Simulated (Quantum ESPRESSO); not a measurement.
# Angle-resolved view of monolayer T-TiS2, strain +1 %, part 2 of 3

How far below the vacuum do the levels of monolayer T-TiS2, strain +1 % lie, and where along the normal do they sit?

Quantum ESPRESSO 7.5; DFT, PBEsol, plane waves, ultrasoft GBRV pseudopotentials, scalar-relativistic.

So far: Starting point; Relaxing the atoms.

### Step 3. Self-consistent run

The self-consistent run comes first.

Input file scf.in:

```
&control
  calculation = 'scf'
  prefix = 'pes'
  outdir = './tmp'
  pseudo_dir = './pp'
  tprnfor = .true.
/
&system
  ibrav = 0
  nat = 3
  ntyp = 2
  ecutwfc = 40.0
  ecutrho = 200.0
  occupations = 'smearing'
  nbnd = 20
  smearing = 'fd'
  degauss = 0.00147
/
&electrons
  conv_thr = 1.8e-08
  mixing_beta = 0.3
  electron_maxstep = 120
  mixing_mode = 'local-TF'
/
ATOMIC_SPECIES
S 32.0600 s_pbesol_v1.4.uspp.F.UPF
Ti 47.8670 ti_pbesol_v1.4.uspp.F.UPF
CELL_PARAMETERS angstrom
 3.446119990 0.000000000 0.000000000
 -1.723059990 2.984426060 0.000000000
 0.000000000 0.000000000 17.847500210
ATOMIC_POSITIONS crystal
S 0.333333330 0.666666670 0.577077650
Ti 0.000000000 0.000000000 0.500000000
S 0.666666670 0.333333330 0.422922350
K_POINTS automatic
12 12 1 0 0 0
```

Started as:

```
> OMP_NUM_THREADS=1 mpirun -n 4 pw.x -nk 4 -in scf.in > scf.out
```

What it wrote:

```text
[banner, memory and clock lines left out]
Program PWSCF v.7.5 starts

          URL

     Message from routine setup:
     using ibrav=0 with symmetry is DISCOURAGED, use correct ibrav instead

     G-vector sticks info

     bravais-lattice index     =            0
     lattice parameter (alat)  =       6.5122  a.u.
     unit-cell volume          =    1238.6974 (a.u.)^3
     number of atoms/cell      =            3
     number of atomic types    =            2
     number of electrons       =        24.00
     number of Kohn-Sham states=           20
     kinetic-energy cutoff     =      40.0000  Ry
     charge density cutoff     =     200.0000  Ry
     scf convergence threshold =      1.8E-08
     mixing beta               =       0.3000
     number of iterations used =            8  local-TF  mixing
     Exchange-correlation= SLA  PW   PSX  PSC
                           (   1   4  10   8   0   0   0)

     celldm(1)=   6.512223  celldm(2)=   0.000000  celldm(3)=   0.000000
     celldm(4)=   0.000000  celldm(5)=   0.000000  celldm(6)=   0.000000

     crystal axes: (cart. coord. in units of alat)
               a(1) = (   1.000000   0.000000   0.000000 )
               a(2) = (  -0.500000   0.866025   0.000000 )
               a(3) = (   0.000000   0.000000   5.179013 )

     reciprocal axes: (cart. coord. in units 2 pi/alat)
               b(1) = (  1.000000  0.577351 -0.000000 )
               b(2) = (  0.000000  1.154701  0.000000 )
               b(3) = (  0.000000 -0.000000  0.193087 )

     PseudoPot. # 1 for S  read from file:
     ./pp/s_pbesol_v1.4.uspp.F.UPF
     Pseudo is Ultrasoft + core correction, Zval =  6.0
     Generated by new atomic code, or converted to UPF format
     Using radial grid of  907 points,  6 beta functions with:
                l(1) =   0
                l(2) =   0
                l(3) =   1
                l(4) =   1
                l(5) =   2
                l(6) =   2
     Q(r) pseudized with  8 coefficients,  rinner =    1.300   1.300   1.300
                                                       1.300   1.300

     PseudoPot. # 2 for Ti read from file:
     ./pp/ti_pbesol_v1.4.uspp.F.UPF
     Pseudo is Ultrasoft + core correction, Zval = 12.0
     Generated by new atomic code, or converted to UPF format
     Using radial grid of  851 points,  6 beta functions with:
                l(1) =   0
                l(2) =   0
                l(3) =   1
                l(4) =   1
                l(5) =   2
                l(6) =   2
     Q(r) pseudized with  6 coefficients,  rinner =    1.000   1.000   1.000
                                                       1.000   1.000

     atomic species   valence    mass     pseudopotential
     S                 6.00    32.06000     S ( 1.00)
     Ti               12.00    47.86700     Ti( 1.00)

     12 Sym. Ops., with inversion, found

   Cartesian axes

     site n.     atom                  positions (alat units)
         1        S      tau(   1) = (  -0.0000000   0.5773500   2.9886926  )
         2        Ti     tau(   2) = (   0.0000000   0.0000000   2.5895065  )
         3        S      tau(   3) = (   0.5000000   0.2886750   2.1903203  )

     number of k points=    19  Fermi-Dirac smearing, width (Ry)=  0.0015
                       cart. coord. in units 2pi/alat
        k(    1) = (   0.0000000   0.0000000   0.0000000), wk =   0.0138889
        k(    2) = (   0.0000000   0.0962251   0.0000000), wk =   0.0833333
        k(    3) = (   0.0000000   0.1924502   0.0000000), wk =   0.0833333
        k(    4) = (   0.0000000   0.2886753   0.0000000), wk =   0.0833333
        k(    5) = (   0.0000000   0.3849004   0.0000000), wk =   0.0833333
        k(    6) = (   0.0000000   0.4811254   0.0000000), wk =   0.0833333
        k(    7) = (   0.0000000  -0.5773505   0.0000000), wk =   0.0416667
        k(    8) = (   0.0833333   0.1443376   0.0000000), wk =   0.0833333
        k(    9) = (   0.0833333   0.2405627   0.0000000), wk =   0.1666667
        k(   10) = (   0.0833333   0.3367878   0.0000000), wk =   0.1666667
        k(   11) = (   0.0833333   0.4330129   0.0000000), wk =   0.1666667
        k(   12) = (   0.0833333   0.5292380   0.0000000), wk =   0.1666667
        k(   13) = (   0.1666667   0.2886753   0.0000000), wk =   0.0833333
        k(   14) = (   0.1666667   0.3849004   0.0000000), wk =   0.1666667
        k(   15) = (   0.1666667   0.4811254   0.0000000), wk =   0.1666667
        k(   16) = (   0.1666667   0.5773505   0.0000000), wk =   0.0833333
        k(   17) = (   0.2500000   0.4330129   0.0000000), wk =   0.0833333
        k(   18) = (   0.2500000   0.5292380   0.0000000), wk =   0.1666667
        k(   19) = (   0.3333333   0.5773505   0.0000000), wk =   0.0277778

     Dense  grid:    59293 G-vectors     FFT dimensions: (  30,  30, 160)

     Smooth grid:    42261 G-vectors     FFT dimensions: (  27,  27, 135)

     Check: negative core charge=   -0.000001

     Initial potential from superposition of free atoms

     starting charge      22.9999, renormalised to      24.0000

     negative rho (up, down):  4.058E-03 0.000E+00
     Starting wfcs are   18 randomized atomic wfcs +    2 random wfcs

     per-process dynamical memory:    49.1 Mb

     Self-consistent Calculation

     iteration #  1     ecut=    40.00 Ry     beta= 0.30
     Davidson diagonalization with overlap
     ethr =  1.00E-02,  avg # of iterations =  6.6

     Threshold (ethr) on eigenvalues was too large:
     Diagonalizing with lowered threshold

     Davidson diagonalization with overlap
     ethr =  7.74E-04,  avg # of iterations =  2.5

     negative rho (up, down):  2.958E-03 0.000E+00

     total energy              =    -167.49604294 Ry
     estimated scf accuracy    <       0.21232040 Ry

     iteration #  2     ecut=    40.00 Ry     beta= 0.30
     Davidson diagonalization with overlap
     ethr =  8.85E-04,  avg # of iterations =  1.0

     negative rho (up, down):  1.790E-03 0.000E+00

     total energy              =    -167.45029211 Ry
     estimated scf accuracy    <       0.13480955 Ry

     iteration #  3     ecut=    40.00 Ry     beta= 0.30
     Davidson diagonalization with overlap
     ethr =  5.62E-04,  avg # of iterations =  2.6

     negative rho (up, down):  1.567E-03 0.000E+00

     total energy              =    -167.45696128 Ry
     estimated scf accuracy    <       0.03598076 Ry

     iteration #  4     ecut=    40.00 Ry     beta= 0.30
     Davidson diagonalization with overlap
     ethr =  1.50E-04,  avg # of iterations =  5.3

     negative rho (up, down):  1.506E-03 0.000E+00

[...]
Davidson diagonalization with overlap
     ethr =  1.60E-05,  avg # of iterations =  7.8

     negative rho (up, down):  1.545E-03 0.000E+00

     total energy              =    -167.45742533 Ry
     estimated scf accuracy    <       0.00218957 Ry

     iteration #  7     ecut=    40.00 Ry     beta= 0.30
     Davidson diagonalization with overlap
     ethr =  9.12E-06,  avg # of iterations =  1.1

     negative rho (up, down):  2.103E-03 0.000E+00

     total energy              =    -167.45732135 Ry
     estimated scf accuracy    <       0.00108790 Ry

     iteration #  8     ecut=    40.00 Ry     beta= 0.30
     Davidson diagonalization with overlap
     ethr =  4.53E-06,  avg # of iterations =  7.1

     negative rho (up, down):  2.974E-03 0.000E+00

     total energy              =    -167.45730180 Ry
     estimated scf accuracy    <       0.00036157 Ry

     iteration #  9     ecut=    40.00 Ry     beta= 0.30
     Davidson diagonalization with overlap
     ethr =  1.51E-06,  avg # of iterations =  6.1

     negative rho (up, down):  5.336E-03 0.000E+00

     total energy              =    -167.45739454 Ry
     estimated scf accuracy    <       0.00037399 Ry

     iteration # 10     ecut=    40.00 Ry     beta= 0.30
     Davidson diagonalization with overlap
     ethr =  1.51E-06,  avg # of iterations =  5.9

     negative rho (up, down):  4.840E-03 0.000E+00

     total energy              =    -167.45744593 Ry
     estimated scf accuracy    <       0.00010864 Ry

     iteration # 11     ecut=    40.00 Ry     beta= 0.30
     Davidson diagonalization with overlap
     ethr =  4.53E-07,  avg # of iterations =  2.0

     negative rho (up, down):  3.977E-03 0.000E+00

     total energy              =    -167.45746524 Ry
     estimated scf accuracy    <       0.00002236 Ry

     iteration # 12     ecut=    40.00 Ry     beta= 0.30
     Davidson diagonalization with overlap
     ethr =  9.32E-08,  avg # of iterations =  3.5

     negative rho (up, down):  4.002E-03 0.000E+00

     total energy              =    -167.45746599 Ry
     estimated scf accuracy    <       0.00000198 Ry

     iteration # 13     ecut=    40.00 Ry     beta= 0.30
     Davidson diagonalization with overlap
     ethr =  8.26E-09,  avg # of iterations =  2.6

     negative rho (up, down):  4.005E-03 0.000E+00

     total energy              =    -167.45746672 Ry
     estimated scf accuracy    <       0.00000015 Ry

     iteration # 14     ecut=    40.00 Ry     beta= 0.30
     Davidson diagonalization with overlap
     ethr =  6.38E-10,  avg # of iterations =  2.4

     negative rho (up, down):  4.023E-03 0.000E+00

     total energy              =    -167.45746683 Ry
     estimated scf accuracy    <       0.00000002 Ry

     iteration # 15     ecut=    40.00 Ry     beta= 0.30
     Davidson diagonalization with overlap
     ethr =  9.74E-11,  avg # of iterations =  3.7

     negative rho (up, down):  4.028E-03 0.000E+00

     End of self-consistent calculation

          k = 0.0000 0.0000 0.0000 (  5383 PWs)   bands (ev):

   -59.0666 -35.4118 -35.3535 -35.3535 -15.1278 -13.7781  -6.1381  -4.5454
    -4.5454  -2.8590  -1.6492  -1.6492  -1.2272  -1.2272  -0.4229   2.1316
     2.1316   3.3229   3.7496   4.2319

          k = 0.0000 0.0962 0.0000 (  5349 PWs)   bands (ev):

   -59.0659 -35.4103 -35.3617 -35.3553 -15.0481 -13.7576  -6.0490  -4.7664
    -4.5126  -2.6682  -2.3409  -2.0524  -1.0341  -0.8374  -0.2836   1.8124
     2.0562   3.4545   3.8710   4.3946

          k = 0.0000 0.1925 0.0000 (  5323 PWs)   bands (ev):

   -59.0639 -35.4060 -35.3841 -35.3604 -14.8204 -13.7015  -5.7976  -5.1851
    -4.4312  -3.4364  -2.5408  -2.4151  -1.0633  -0.4106  -0.0410   1.3606
     1.9204   3.8195   4.2142   4.8014

          k = 0.0000 0.2887 0.0000 (  5299 PWs)   bands (ev):

   -59.0612 -35.4148 -35.3997 -35.3673 -14.4809 -13.6240  -5.6199  -5.4174
    -4.4823  -4.3517  -2.8993  -2.4952  -1.2063  -0.1862   0.1145   1.3440
     1.8770   4.3771   4.6978   5.3184

          k = 0.0000 0.3849 0.0000 (  5288 PWs)   bands (ev):

   -59.0585 -35.4450 -35.3939 -35.3742 -14.0976 -13.5459  -6.0568  -5.4492
    -4.7609  -4.3328  -3.0761  -2.9109  -1.3370  -0.1539   0.1651   1.7624
     1.9509   4.7049   5.2621   5.7483

          k = 0.0000 0.4811 0.0000 (  5274 PWs)   bands (ev):

   -59.0565 -35.4670 -35.3895 -35.3793 -13.7785 -13.4879  -6.5996  -5.6007
    -4.4659  -4.3673  -3.3140  -3.1126  -1.4278  -0.1940   0.1464   2.0453
     2.2348   4.5809   5.2563   6.1910

          k = 0.0000-0.5774 0.0000 (  5262 PWs)   bands (ev):

   -59.0557 -35.4751 -35.3879 -35.3812 -13.6514 -13.4658  -6.8306  -5.6138
    -4.3894  -4.3649  -3.4434  -3.1092  -1.4662  -0.2162   0.1214   2.0840
     2.4330   4.6259   4.9253   6.3291

          k = 0.0833 0.1443 0.0000 (  5325 PWs)   bands (ev):

   -59.0645 -35.4073 -35.3766 -35.3592 -14.8943 -13.7193  -5.8776  -5.0643
    -4.4704  -3.0426  -2.5619  -2.4551  -0.8999  -0.6057  -0.0904   1.5236
     1.8565   3.7029   4.1041   4.6815

          k = 0.0833 0.2406 0.0000 (  5327 PWs)   bands (ev):

[...]
1.6820   4.1687   4.5342   5.1574

          k = 0.0833 0.3368 0.0000 (  5300 PWs)   bands (ev):

[...]
1.8428   4.7908   5.0308   5.7018

          k = 0.0833 0.4330 0.0000 (  5281 PWs)   bands (ev):

[...]
2.1511   4.9020   5.7777   5.8395

          k = 0.0833 0.5292 0.0000 (  5263 PWs)   bands (ev):

[...]
2.3560   4.9087   5.2695   6.5269

          k = 0.1667 0.2887 0.0000 (  5305 PWs)   bands (ev):

[...]
1.7494   4.7316   5.0067   5.6826

          k = 0.1667 0.3849 0.0000 (  5272 PWs)   bands (ev):

[...]
2.0869   5.3330   5.5285   6.2555

          k = 0.1667 0.4811 0.0000 (  5274 PWs)   bands (ev):

[...]
2.2326   5.4138   6.0685   6.4424

          k = 0.1667 0.5774 0.0000 (  5282 PWs)   bands (ev):

   -59.0551 -35.4645 -35.4004 -35.3866 -13.5518 -13.4484  -6.5310  -5.6806
    -4.5728  -4.3894  -3.9030  -3.5499  -0.8919  -0.1239   0.0262   1.5543
     2.2191   5.6378   5.6387   7.0191

          k = 0.2500 0.4330 0.0000 (  5285 PWs)   bands (ev):

   -59.0557 -35.4516 -35.4049 -35.3879 -13.6686 -13.4677  -5.9850  -5.8240
    -4.7859  -4.2836  -4.2525  -3.3224  -0.6453  -0.1068  -0.0627   1.2585
     2.1737   5.7728   6.0271   6.7469

          k = 0.2500 0.5292 0.0000 (  5283 PWs)   bands (ev):

   -59.0547 -35.4526 -35.4173 -35.3859 -13.4929 -13.4388  -6.1565  -5.7677
    -5.1205  -4.2928  -4.0049  -3.6776  -0.6724  -0.0508  -0.0290   1.4087
     2.0071   6.0071   6.2639   6.7801

          k = 0.3333 0.5774 0.0000 (  5250 PWs)   bands (ev):

   -59.0544 -35.4375 -35.4375 -35.3851 -13.4284 -13.4283  -5.8015  -5.8015
    -5.6584  -4.1662  -3.9242  -3.9241  -0.6470  -0.0098  -0.0098   1.6438
     1.6438   6.1122   6.7331   6.7331

     the Fermi energy is    -1.5644 ev

!    total energy              =    -167.45746685 Ry
     estimated scf accuracy    <          4.9E-09 Ry
     smearing contrib. (-TS)   =      -0.00000675 Ry
     internal energy E=F+TS    =    -167.45746009 Ry

     The total energy is F=E-TS. E is the sum of the following terms:
     one-electron contribution =    -735.52772237 Ry
     hartree contribution      =     367.46713643 Ry
     xc contribution           =     -34.52888847 Ry
     ewald contribution        =     235.13201432 Ry

     convergence has been achieved in  15 iterations

     negative rho (up, down):  4.028E-03 0.000E+00

     Forces acting on atoms (cartesian axes, Ry/au):

     atom    1 type  1   force =     0.00000000    0.00000000    0.00239453
     atom    2 type  2   force =     0.00000000   -0.00000000    0.00000000
     atom    3 type  1   force =     0.00000000   -0.00000000   -0.00239453

     Total force =     0.003386     Total SCF correction =     0.000114

     XML data file, charge density, pseudopotentials, collected wavefunctions

                                        0.00s GPU  (     433 calls)
```

Wall time 26 s (4 MPI ranks of Arm Neoverse V1, shared host).

Numbers from this step:

```
free energy       : -2278.3749 eV
gap on the k-mesh : 0.1829 eV
```

### Step 4. Planar potential and vacuum level

pp.x writes the bare plus Hartree potential and average.x takes its planar mean, whose flat part in the vacuum is the vacuum level.

Input file pp.in:

```
&inputpp
  prefix = 'pes'
  outdir = './tmp'
  filplot = 'v.dat'
  plot_num = 11
/
```

Input file average.in:

```
1
v.dat
1.0
400
3
3.779
```

Started as:

```
> OMP_NUM_THREADS=1 pp.x -in pp.in > pp.out
> OMP_NUM_THREADS=1 average.x < average.in > average.out
```

What it wrote:

```text
[banner, memory and clock lines left out]
Program POST-PROC v.7.5 starts

          URL

     ./tmp/pes.save/

     IMPORTANT: XC functional enforced from input :
     Exchange-correlation= PBESOL
                           (   1   4  10   8   0   0   0)
     Any further DFT definition will be discarded
     Please, verify this is what you really want

     G-vector sticks info

     Check: negative core charge=   -0.000001

     negative rho (up, down):  4.028E-03 0.000E+00

     Calling punch_plot, plot_num =  11
     Writing data to file  v.dat
     Message from routine chdens:
     namelist plot not found or invalid, exiting
```

Elapsed: 1.9 s, on 1 MPI rank.

This step gave:

* ionisation potential, upper face: 5.898 eV
* upper vacuum level less the lowest empty level (Kohn–Sham affinity): 5.715 eV
* ionisation potential, lower face: 5.898 eV

From the valence-band maximum. The planar mean, electrostatic potential by z:

```tsv
z (Å)	planar mean, electrostatic potential (eV)
0.0	5.90
0.5	5.90
1.0	5.90
1.5	5.90
2.0	5.90
2.5	5.90
3.0	5.90
3.5	5.90
4.0	5.90
4.5	5.89
5.0	5.88
5.5	5.83
6.0	5.58
6.5	4.30
7.0	-1.65
7.5	-10.8
8.0	-7.42
8.5	-9.15
9.0	-13.8
9.5	-6.98
10.0	-9.36
10.5	-9.03
11.0	1.13
11.5	4.92
12.0	5.70
12.5	5.86
13.0	5.89
13.5	5.90
14.0	5.90
14.5	5.90
15.0	5.90
15.5	5.90
16.0	5.90
16.5	5.90
17.0	5.90
17.5	5.90
```

(Part 2 of 3 ends here.)

[Logs are printed without paths, hosts, clocks, repeated set-up lines and the standing remarks that a program may print on its own settings, such as how far it seeks lower states.]

[Hosts, paths, dates, database ids (printed as entryN), source tags and the programs' standing remarks are cut or masked in the printed files.]

[Maps of the electrostatic potential energy from the unnamed code leave out the sawtooth potential of an applied field or a dipole correction, so their vacuum need not be flat; work functions include it.]
